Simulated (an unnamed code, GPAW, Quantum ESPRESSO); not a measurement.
# Monolayer T-SnBr2: surface electronic structure, part 7 of 8

Wanted: the bands by layer, the work function or ionisation potential, and valence spectra of monolayer T-SnBr2.

unnamed code, Quantum ESPRESSO 7.5 and GPAW 26.7.0; DFT, PBEsol, plane-wave PAW, default files, scalar-relativistic (the session's first sound run).

So far, gap on the k-mesh (eV): step 3 (relaxing the atoms, PBEsol) 1.97; step 4 (layer-resolved bands, DOS and potential, PBEsol) 1.97; step 5 (with spin–orbit coupling, PBEsol spin-orbit) 1.92; step 6 (Quantum ESPRESSO: self-consistent run) 1.98; step 10 (GPAW, plane waves, PBEsol, GPAW) 1.97.

## Step 11: GPAW with atomic orbitals

This step: DFT, PBEsol, PAW datasets of GPAW, numerical atomic orbitals (LCAO), scalar-relativistic (GPAW 26.7.0).

An atomic-orbital basis pays off in large cells; this run shows what it costs in accuracy.

run.py

```python
import json
import numpy as np
from ase import Atoms
from ase.parallel import paropen
from gpaw import GPAW, PW, FermiDirac, Mixer, MixerDif, setup_paths

setup_paths.insert(0, '.')
atoms = Atoms(['Br', 'Sn', 'Br'],
              cell=[[4.32981, 0.0, 0.0], [-2.164905, 3.749725, 0.0], [0.0, 0.0, 18.345602]],
              scaled_positions=[[0.333333, 0.666667, 0.588583], [0.0, 0.0, 0.5], [0.666667, 0.333333, 0.411417]],
              pbc=(True, True, True))
params = dict(mode='lcao',
              xc='PBEsol',
              kpts={'size': (6, 6, 1), 'gamma': True},
              occupations=FermiDirac(0.02),
              nbands=-8,
              maxiter=200,
              txt='gs.txt',
              basis='dzp',
              h=0.2,
              mixer=Mixer(0.05, 8, 80))
atoms.calc = calc = GPAW(**params)
atoms.get_potential_energy()
ef = calc.get_fermi_level()
nk, ns = len(calc.get_ibz_k_points()), calc.get_number_of_spins()
out = dict(free=atoms.get_potential_energy(force_consistent=True), ef=ef, nel=calc.get_number_of_electrons(), cell=atoms.cell[:], frac=atoms.get_scaled_positions(wrap=False),
           eig=[[calc.get_eigenvalues(k, s) for k in range(nk)] for s in range(ns)], forces=atoms.get_forces(apply_constraint=False))
out['v'] = calc.get_electrostatic_potential().mean(axis=(0, 1))
out['site_potential'] = calc.get_atomic_electrostatic_potentials()
dos = calc.dos(shift_fermi_level=False)
e = ef + np.arange(-30, 12, 0.05)
out['e'], out['dos'] = e - ef, dos.raw_dos(e, width=0.12)
kpts = [[0.333333, 0.333333, 0.0], [0.316667, 0.316667, 0.0], [0.3, 0.3, 0.0], [0.283333, 0.283333, 0.0], ..., [0.35, 0.3, 0.0]]  # list cut here
bands = calc.fixed_density(kpts=kpts, symmetry='off', txt='bands.txt')
out['band_e'] = [[bands.get_eigenvalues(k, s) for k in range(len(kpts))] for s in range(ns)]
bands.write('bands.gpw', mode='all')
with paropen('out.json', 'w') as f:
    json.dump(out, f, default=lambda a: a.tolist())
```

Started as:

```bash
$ gpaw-setup -f PBEsol Br > setup.log
$ gpaw-setup -f PBEsol Sn > setup.log
$ OMP_NUM_THREADS=1 mpirun -n 4 gpaw python run.py > run.log
```

Numbers of over 12 decimals in the logs are rounded to 6 here.

The log of the run:

```text
__  _  _
 | _ |_)|_||  |
 |__||  | ||/\| - 26.7.0

units:  Angstrom and eV
cores:  4
OpenMP: True

Versions:

Paths:

Git-hashes:

OMP_NUM_THREADS: 1

Environment variables:
  GPAW_CPUPY:          False
  GPAW_DEBUG:          False
  GPAW_MPI_BACKEND:    cgpaw
  GPAW_MPI_OPTIONS:    None
  GPAW_NO_C_EXTENSION: False
  GPAW_NO_GPU_MPI:     False
  GPAW_TRACE:          False
  GPAW_USE_GPUS:       False

Input parameters:
  mode=LCAO(),
  basis={'default': 'dzp'},
  h=0.2,
  kpts=MonkhorstPack(size=(6, 6, 1), gamma=True),
  maxiter=200,
  mixer=Pulay(name='pulay', nmaxold=8, beta=0.05, weight=80, sigma=0.015, g_ss=None),
  nbands=-8,
  occupations=Occupations(name='fermi-dirac', width=0.02, fixmagmom=False),
  xc=XC(name='PBEsol')

         Br

       Sn

             Br

Atoms  # Å, Bohr magnetons
|   | symbol |         x |        y |         z |    initial magnetic moments |
|---|--------|-----------|----------|-----------|-----------------------------|
| 0 |     Br | -0.000002 | 2.499818 | 10.797909 | ( 0.0000,  0.0000,  0.0000) |
| 1 |     Sn |  0.000000 | 0.000000 |  9.172801 | ( 0.0000,  0.0000,  0.0000) |
| 2 |     Br |  2.164907 | 1.249907 |  7.547693 | ( 0.0000,  0.0000,  0.0000) |

Unit cell  # Å
| periodic |         x |        y |         z |   lengths |     angles |
|----------|-----------|----------|-----------|-----------|------------|
|      yes |  4.329810 | 0.000000 |  0.000000 |  4.329810 |  90.000000 |
|      yes | -2.164905 | 3.749725 |  0.000000 |  4.329810 |  90.000000 |
|      yes |  0.000000 | 0.000000 | 18.345602 | 18.345602 | 120.000003 |

Number of symmetries: 2
Symmetry operations  # r_c * U_cc + t_c -> r_c
|   | kind |            matrix            |
|---|------|------------------------------|
| 0 |  E   |  1, 0, 0,  0, 1, 0,  0, 0, 1 |
| 1 |  i   | -1, 0, 0,  0,-1, 0,  0, 0,-1 |

BZ-sampling:
  Number of BZ points: 36
  Number of IBZ points: 20

  Monkhorst-Pack size: [6, 6, 1]
  Monkhorst-Pack shift: [0.083333, 0.083333, 0.0]

K-points  # in reciprocal-cell coordinates
|     |                                coordinates |     weight |
|-----|--------------------------------------------|------------|
|   0 | (  0.00000000,   0.00000000,   0.00000000) | 0.02777778 |
|   1 | (  0.00000000,   0.16666667,   0.00000000) | 0.05555556 |
|   2 | (  0.00000000,   0.33333333,   0.00000000) | 0.05555556 |
|   3 | (  0.00000000,   0.50000000,   0.00000000) | 0.02777778 |
|   4 | (  0.16666667,  -0.33333333,   0.00000000) | 0.05555556 |
|   5 | (  0.16666667,  -0.16666667,   0.00000000) | 0.05555556 |
|   6 | (  0.16666667,   0.00000000,   0.00000000) | 0.05555556 |
|   7 | (  0.16666667,   0.16666667,   0.00000000) | 0.05555556 |
|   8 | (  0.16666667,   0.33333333,   0.00000000) | 0.05555556 |
|   9 | (  0.16666667,   0.50000000,   0.00000000) | 0.05555556 |
| ... |                                            |            |
|  19 | (  0.50000000,   0.50000000,   0.00000000) | 0.02777778 |

basis functions: 49
Spin-components: 1 (collinear spins)
Bands:           22
Projectors:      16
Spin-degeneracy: 2
Datatype:        <class 'complex'>

  Storage: CPU
  Wave functions: 344_960 bytes (86_240 per core)

Parallelization:
  kpt:    4
  domain: 1
  band:   1

Density:
  Valence electrons: 28.0
  Components: 1
  Grid points: [20 20 92]
  Charge: 0.0  # |e|

Potential:
  Grid points: [20 20 92]

species:
  Br:
    name:    Bromine
    Z:       35.0
    valence: 7
    core:    28
    charge:  0.0  # [|e|]
    compensation charges:
      type: gauss
      rc: 0.35  # [Å]
      lmax: 2
    cutoffs:
      filter: 1.98  # [Å]
      core: 2.38  # [Å]
    projectors
    | kind |    occ | energy [eV] | rcut [Å] |
    |------|--------|-------------|----------|
    |   4s |  2.000 |     -20.120 |    1.111 |
    |   4p |  5.000 |      -7.856 |    1.111 |
    |    s |        |       7.091 |    1.111 |
    |    p |        |      19.355 |    1.111 |
    |    d |        |       0.000 |    1.111 |

    LCAO basis set for Br:
      Name: dzp
      File: Br.dzp.basis.gz
      Number of radial functions: 5
      Number of spherical harmonics: 13
        l=0, rc=5.3594 Bohr: 4s-sz confined orbital
        l=1, rc=6.8125 Bohr: 4p-sz confined orbital
        l=0, rc=2.9375 Bohr: 4s-dz split-valence wave
        l=1, rc=3.8906 Bohr: 4p-dz split-valence wave
        l=2, rc=6.8125 Bohr: d-type Gaussian polarization
      Number of RI-basis functions 0

  Sn:
    name:    Tin
    Z:       50.0
    valence: 14
    core:    36
    charge:  0.0  # [|e|]
    compensation charges:
      type: gauss
      rc: 0.38  # [Å]
      lmax: 2
    cutoffs:
      filter: 2.23  # [Å]
      core: 2.35  # [Å]
    projectors
    | kind |    occ | energy [eV] | rcut [Å] |
    |------|--------|-------------|----------|
    |   5s |  2.000 |     -10.584 |    1.201 |
    |   5p |  2.000 |      -3.711 |    1.270 |
    |   4d | 10.000 |     -25.798 |    1.185 |
    |    s |        |      16.628 |    1.201 |
    |    p |        |      23.501 |    1.270 |
    |    d |        |       1.413 |    1.185 |

    LCAO basis set for Sn:
      Name: dzp
      File: Sn.dzp.basis.gz
      Number of radial functions: 7
      Number of spherical harmonics: 23
        l=0, rc=7.1250 Bohr: 5s-sz confined orbital
        l=1, rc=9.5469 Bohr: 5p-sz confined orbital
        l=2, rc=4.0625 Bohr: 4d-sz confined orbital
        l=0, rc=4.1250 Bohr: 5s-dz split-valence wave
        l=1, rc=5.6719 Bohr: 5p-dz split-valence wave
        l=2, rc=2.5938 Bohr: 4d-dz split-valence wave
        l=2, rc=9.5469 Bohr: d-type Gaussian polarization
      Number of RI-basis functions 0

Reference energy: -309646.616473  # eV

eigensolver:
  <gpaw.new.lcao.eigensolver.LCAOEigensolver object at 0x47a54418b8c0>
density mixing:
  Pulay-Mixer
  Linear mixing parameters: 0.05
  Old densities: 8
  Fourier metric: weight=80, sigma=0.015

occupation numbers:
  Fermi-Dirac:
    width: 0.0200  # eV

FastPoissonSolver using
    Stencil: 8*3+1=25 point O(h^6) finite-difference Laplacian
    FFT axes: [np.int64(0), np.int64(1), np.int64(2)]
    FST axes: []

xc functional:
  name: PBEsol with 2 nearest neighbor stencil
interpolation: tri-quintic # 5. degree polynomial

         Br

       Sn

             Br

Atoms  # Å, Bohr magnetons
|   | symbol |         x |        y |         z |    initial magnetic moments |
|---|--------|-----------|----------|-----------|-----------------------------|
| 0 |     Br | -0.000002 | 2.499818 | 10.797909 | ( 0.0000,  0.0000,  0.0000) |
| 1 |     Sn |  0.000000 | 0.000000 |  9.172801 | ( 0.0000,  0.0000,  0.0000) |
| 2 |     Br |  2.164907 | 1.249907 |  7.547693 | ( 0.0000,  0.0000,  0.0000) |

Unit cell  # Å
| periodic |         x |        y |         z |   lengths |     angles |
|----------|-----------|----------|-----------|-----------|------------|
|      yes |  4.329810 | 0.000000 |  0.000000 |  4.329810 |  90.000000 |
|      yes | -2.164905 | 3.749725 |  0.000000 |  4.329810 |  90.000000 |
|      yes |  0.000000 | 0.000000 | 18.345602 | 18.345602 | 120.000003 |

Number of symmetries: 2
Symmetry operations  # r_c * U_cc + t_c -> r_c
|   | kind |            matrix            |
|---|------|------------------------------|
| 0 |  E   |  1, 0, 0,  0, 1, 0,  0, 0, 1 |
| 1 |  i   | -1, 0, 0,  0,-1, 0,  0, 0,-1 |

BZ-sampling:
  Number of BZ points: 36
  Number of IBZ points: 20

  Monkhorst-Pack size: [6, 6, 1]
  Monkhorst-Pack shift: [0.083333, 0.083333, 0.0]

K-points  # in reciprocal-cell coordinates
|     |                                coordinates |     weight |
|-----|--------------------------------------------|------------|
|   0 | (  0.00000000,   0.00000000,   0.00000000) | 0.02777778 |
|   1 | (  0.00000000,   0.16666667,   0.00000000) | 0.05555556 |
|   2 | (  0.00000000,   0.33333333,   0.00000000) | 0.05555556 |
|   3 | (  0.00000000,   0.50000000,   0.00000000) | 0.02777778 |
|   4 | (  0.16666667,  -0.33333333,   0.00000000) | 0.05555556 |
|   5 | (  0.16666667,  -0.16666667,   0.00000000) | 0.05555556 |
|   6 | (  0.16666667,   0.00000000,   0.00000000) | 0.05555556 |
|   7 | (  0.16666667,   0.16666667,   0.00000000) | 0.05555556 |
|   8 | (  0.16666667,   0.33333333,   0.00000000) | 0.05555556 |
|   9 | (  0.16666667,   0.50000000,   0.00000000) | 0.05555556 |
| ... |                                            |            |
|  19 | (  0.50000000,   0.50000000,   0.00000000) | 0.02777778 |

basis functions: 49
Spin-components: 1 (collinear spins)
Bands:           22
Projectors:      16
Spin-degeneracy: 2
Datatype:        <class 'complex'>

  Storage: CPU
  Wave functions: 344_960 bytes (86_240 per core)

Parallelization:
  kpt:    4
  domain: 1
  band:   1

Density:
  Valence electrons: 28.0
  Components: 1
  Grid points: [20 20 92]
  Charge: 0.0  # |e|

Potential:
  Grid points: [20 20 92]

species:
  Br:
    name:    Bromine
    Z:       35.0
    valence: 7
    core:    28
    charge:  0.0  # [|e|]
    compensation charges:
      type: gauss
      rc: 0.35  # [Å]
      lmax: 2
    cutoffs:
      filter: 1.98  # [Å]
      core: 2.38  # [Å]
    projectors
    | kind |    occ | energy [eV] | rcut [Å] |
    |------|--------|-------------|----------|
    |   4s |  2.000 |     -20.120 |    1.111 |
    |   4p |  5.000 |      -7.856 |    1.111 |
    |    s |        |       7.091 |    1.111 |
    |    p |        |      19.355 |    1.111 |
    |    d |        |       0.000 |    1.111 |

    LCAO basis set for Br:
      Name: dzp
      File: Br.dzp.basis.gz
      Number of radial functions: 5
      Number of spherical harmonics: 13
        l=0, rc=5.3594 Bohr: 4s-sz confined orbital
        l=1, rc=6.8125 Bohr: 4p-sz confined orbital
        l=0, rc=2.9375 Bohr: 4s-dz split-valence wave
        l=1, rc=3.8906 Bohr: 4p-dz split-valence wave
        l=2, rc=6.8125 Bohr: d-type Gaussian polarization
      Number of RI-basis functions 0

  Sn:
    name:    Tin
    Z:       50.0
    valence: 14
    core:    36
    charge:  0.0  # [|e|]
    compensation charges:
      type: gauss
      rc: 0.38  # [Å]
      lmax: 2
    cutoffs:
      filter: 2.23  # [Å]
      core: 2.35  # [Å]
    projectors
    | kind |    occ | energy [eV] | rcut [Å] |
    |------|--------|-------------|----------|
    |   5s |  2.000 |     -10.584 |    1.201 |
    |   5p |  2.000 |      -3.711 |    1.270 |
    |   4d | 10.000 |     -25.798 |    1.185 |
    |    s |        |      16.628 |    1.201 |
    |    p |        |      23.501 |    1.270 |
    |    d |        |       1.413 |    1.185 |

    LCAO basis set for Sn:
      Name: dzp
      File: Sn.dzp.basis.gz
      Number of radial functions: 7
      Number of spherical harmonics: 23
        l=0, rc=7.1250 Bohr: 5s-sz confined orbital
        l=1, rc=9.5469 Bohr: 5p-sz confined orbital
        l=2, rc=4.0625 Bohr: 4d-sz confined orbital
        l=0, rc=4.1250 Bohr: 5s-dz split-valence wave
        l=1, rc=5.6719 Bohr: 5p-dz split-valence wave
        l=2, rc=2.5938 Bohr: 4d-dz split-valence wave
        l=2, rc=9.5469 Bohr: d-type Gaussian polarization
      Number of RI-basis functions 0

Reference energy: -309646.616473  # eV

eigensolver:
  <gpaw.new.lcao.eigensolver.LCAOEigensolver object at 0x47a54418e000>
density mixing:
  Pulay-Mixer
  Linear mixing parameters: 0.05
  Old densities: 8
  Fourier metric: weight=80, sigma=0.015

occupation numbers:
  Fermi-Dirac:
    width: 0.0200  # eV

FastPoissonSolver using
    Stencil: 8*3+1=25 point O(h^6) finite-difference Laplacian
    FFT axes: [np.int64(0), np.int64(1), np.int64(2)]
    FST axes: []

xc functional:
  name: PBEsol with 2 nearest neighbor stencil
interpolation: tri-quintic # 5. degree polynomial

convergence criteria:
- Maximum [total energy] change in last 3 cyles: 0.0005 eV / valence electron
- Maximum integral of absolute [dens]ity change: 0.0001 electrons / valence electron
- Maximum integral of absolute [eigenst]ate change: 4e-08 eV^2 / valence electron
maximum number of iterations: 200

SCF iterations
|iter     |      energy | eigst |  dens |
|---------|-------------|-------|-------|
|iter:   1|   -9.516926 |      c|       |
|iter:   2|   -9.491280 |      c| -1.48 |
|iter:   3|   -9.403043 |      c| -1.52 |
|iter:   4|   -9.394746 |      c| -1.81 |
|iter:   5|   -9.389630c|      c| -2.17 |
|iter:   6|   -9.389134c|      c| -2.52 |
|iter:   7|   -9.389069c|      c| -3.16 |
|iter:   8|   -9.389058c|      c| -3.45 |
|iter:   9|   -9.389057c|      c| -3.95 |
|iter:  10|   -9.389056c|      c| -4.15c|

Converged in 10 steps
Energy contributions relative to reference atoms: (reference = -309646.616473)

Energy contributions:
  Kinetic:          24.492379
  Coulomb:         -24.021040
  Zero:              0.074291
  External:          0.000000
  Xc:               -9.934686
  Entropy:          -0.000000
  Spinorbit:         0.000000
  ----------------------------
  Free energy:      -9.389056
  Extrapolated:     -9.389056

dipole moment: (-7.378650, -12.780196, -0.000000)  # |e|*Ang

Fermi level: -1.815
Eigenvalues  # (at kpt = [0.000, 0.000, 0.000])
| band index |      eig [eV] | occ [0-2] |
|------------|---------------|-----------|
|          0 |       -24.025 |     2.000 |
|        ... |               |           |
|          6 |       -17.290 |     2.000 |
|          7 |        -9.329 |     2.000 |
|          8 |        -5.158 |     2.000 |
|          9 |        -5.157 |     2.000 |
|         10 |        -5.040 |     2.000 |
|         11 |        -5.040 |     2.000 |
|         12 |        -4.989 |     2.000 |
|         13 |        -3.909 |     2.000 |
|         14 |        -1.368 |     0.000 |
|         15 |         0.150 |     0.000 |
|         16 |         0.150 |     0.000 |
|         17 |         7.538 |     0.000 |
|         18 |         8.123 |     0.000 |
|         19 |         8.123 |     0.000 |
|         20 |         8.164 |     0.000 |
|         21 |         9.494 |     0.000 |

Gap: 1.998 eV
Transition (v -> c):
  (s=0, k=14, n=13, [0.33, 0.33, 0.00]) -> (s=0, k=0, n=14, [0.00, 0.00, 0.00])
Direct/indirect transitions are different
Direct gap: 2.542 eV
Transition at: (s=0, k=0, n=13, [0.00, 0.00, 0.00])

Forces  # eV/Ang
|        x |        y |        z |
|----------|----------|----------|
|  0.00029 | -0.00017 |  0.08275 |  # Br   0
|  0.00000 |  0.00000 |  0.00000 |  # Sn   1
| -0.00029 |  0.00017 | -0.08275 |  # Br   2


Max RSS: 271.000  # MiB
```

This step gave:

- free energy: -9.389 eV
- Fermi energy: -1.815 eV
- gap on the k-mesh: 1.998 eV
- ionisation potential, upper face: 6.103 eV
- upper vacuum level less the lowest empty level (Kohn–Sham affinity): 4.105 eV
- ionisation potential, lower face: 6.103 eV

A(k,E), total over k along the path and E. Zero: valence-band maximum.

Ten even steps from '_' (0.0 eV⁻¹) to '@' (5.5 eV⁻¹), each cell a mean:
```
________..--++======++**++****==--________________::::______
____________..::::______________..::------::----::__________
________________..--..______..----..________________________
____________________::------::______________________________
____________________________________________________________
____________________________________________________________
____________________________________________________________
____________________________________________________________
----::::------==----::______::----------::::....::----------
____________________..------..____________........__________
____________________________________________________________
==++++------==++**%%@@@@@@@@@@%%####%%%%##************++++==
::::::--==++++++++==%%%%##@@@@%%**--..............::::::::::
______------....**++..______..--==++**##**++======--::______
==--==..::--**++..______________::--..__..::--==--======--==
********++--..______________________::--::__________::==##**
________________________________________..----------::::____
____________________________________________________________
____________________________________________________________
____________________________________________________________
____________________________________________________________
____________..--------::::::--------::______________________
```
Columns: k along the path (Å⁻¹) from 0 to 2.29; rows upwards: E (eV) from -6.15 to 3.56.

Peaks of A(k,E) at the labelled points: for each region the eleven nearest the zero at most, each over 6 % of that point's highest, and the highest may be left out; weight and spread sum the levels within three half widths or 0.3 eV, so near peaks share levels. Peaks of the spectral function, the first 40 of 47 rows:

| point | weight on | E (eV) | A (1/eV) | weight near the peak | rms spread of levels (eV) |
| --- | --- | --- | --- | --- | --- |
| K | total | -3.37 | 12.73 | 2 | 0 |
| K | total | -2.97 | 6.553 | 1 | 0 |
| K | total | -1.69 | 12.58 | 2 | 0 |
| K | total | -0.01 | 6.171 | 1 | 0 |
| K | top | -3.37 | 3.483 | 0.546 | 0 |
| K | top | -2.97 | 2.319 | 0.356 | 0 |
| K | top | -1.69 | 4.252 | 0.676 | 0 |
| K | top | -0.01 | 1.963 | 0.318 | 0 |
| K | middle | -3.37 | 2.722 | 0.431 | 0 |
| K | middle | -1.69 | 1.062 | 0.168 | 0 |
| K | middle | -0.01 | 1.305 | 0.212 | 0 |
| Γ | total | -5.97 | 6.277 | 1 | 0 |
| Γ | total | -1.79 | 15.26 | 5 | 0.069 |
| Γ | total | -1.67 | 17.9 | 5 | 0.069 |
| Γ | total | -0.55 | 6.338 | 1 | 0 |
| Γ | total | 1.99 | 6.243 | 1 | 0 |
| Γ | total | 3.51 | 12.61 | 2 | 0 |
| Γ | top | -5.97 | 0.931 | 0.148 | 0 |
| Γ | top | -1.79 | 5.588 | 1.811 | 0.067 |
| Γ | top | -1.67 | 6.615 | 1.811 | 0.067 |
| Γ | top | -0.55 | 1.479 | 0.232 | 0 |
| Γ | top | 1.99 | 1.576 | 0.253 | 0 |
| Γ | top | 3.51 | 1.482 | 0.235 | 0 |
| Γ | middle | -5.97 | 3.178 | 0.507 | 0 |
| Γ | middle | -1.79 | 1.354 | 0.42 | 0.075 |
| Γ | middle | -1.65 | 1.322 | 0.42 | 0.075 |
| Γ | middle | -0.55 | 1.506 | 0.239 | 0 |
| Γ | middle | 1.99 | 0.908 | 0.145 | 0 |
| Γ | middle | 3.51 | 6.968 | 1.106 | 0 |
| M | total | -3.75 | 6.221 | 1 | 0 |
| M | total | -2.71 | 6.428 | 2 | 0.123 |
| M | total | -2.45 | 6.613 | 2 | 0.123 |
| M | total | -1.63 | 11 | 2 | 0.019 |
| M | total | -0.43 | 6.399 | 1 | 0 |
| M | total | 3.05 | 6.369 | 1 | 0 |
| M | top | -3.75 | 1.688 | 0.271 | 0 |
| M | top | -2.71 | 1.851 | 0.577 | 0.123 |
| M | top | -2.45 | 1.914 | 0.577 | 0.123 |
| M | top | -1.65 | 3.721 | 0.672 | 0.019 |
| M | top | -0.43 | 1.811 | 0.283 | 0 |

(Part 7 of 8 ends here.)

[Logs are printed without paths, hosts, clocks, repeated set-up lines and the standing remarks that a program may print on its own settings, such as how far it seeks lower states.]

[Hosts, paths, dates, database ids (printed as entryN), source tags and the programs' standing remarks are cut or masked in the printed files.]

[Maps of the electrostatic potential energy from the unnamed code leave out the sawtooth potential of an applied field or a dipole correction, so their vacuum need not be flat; work functions include it.]
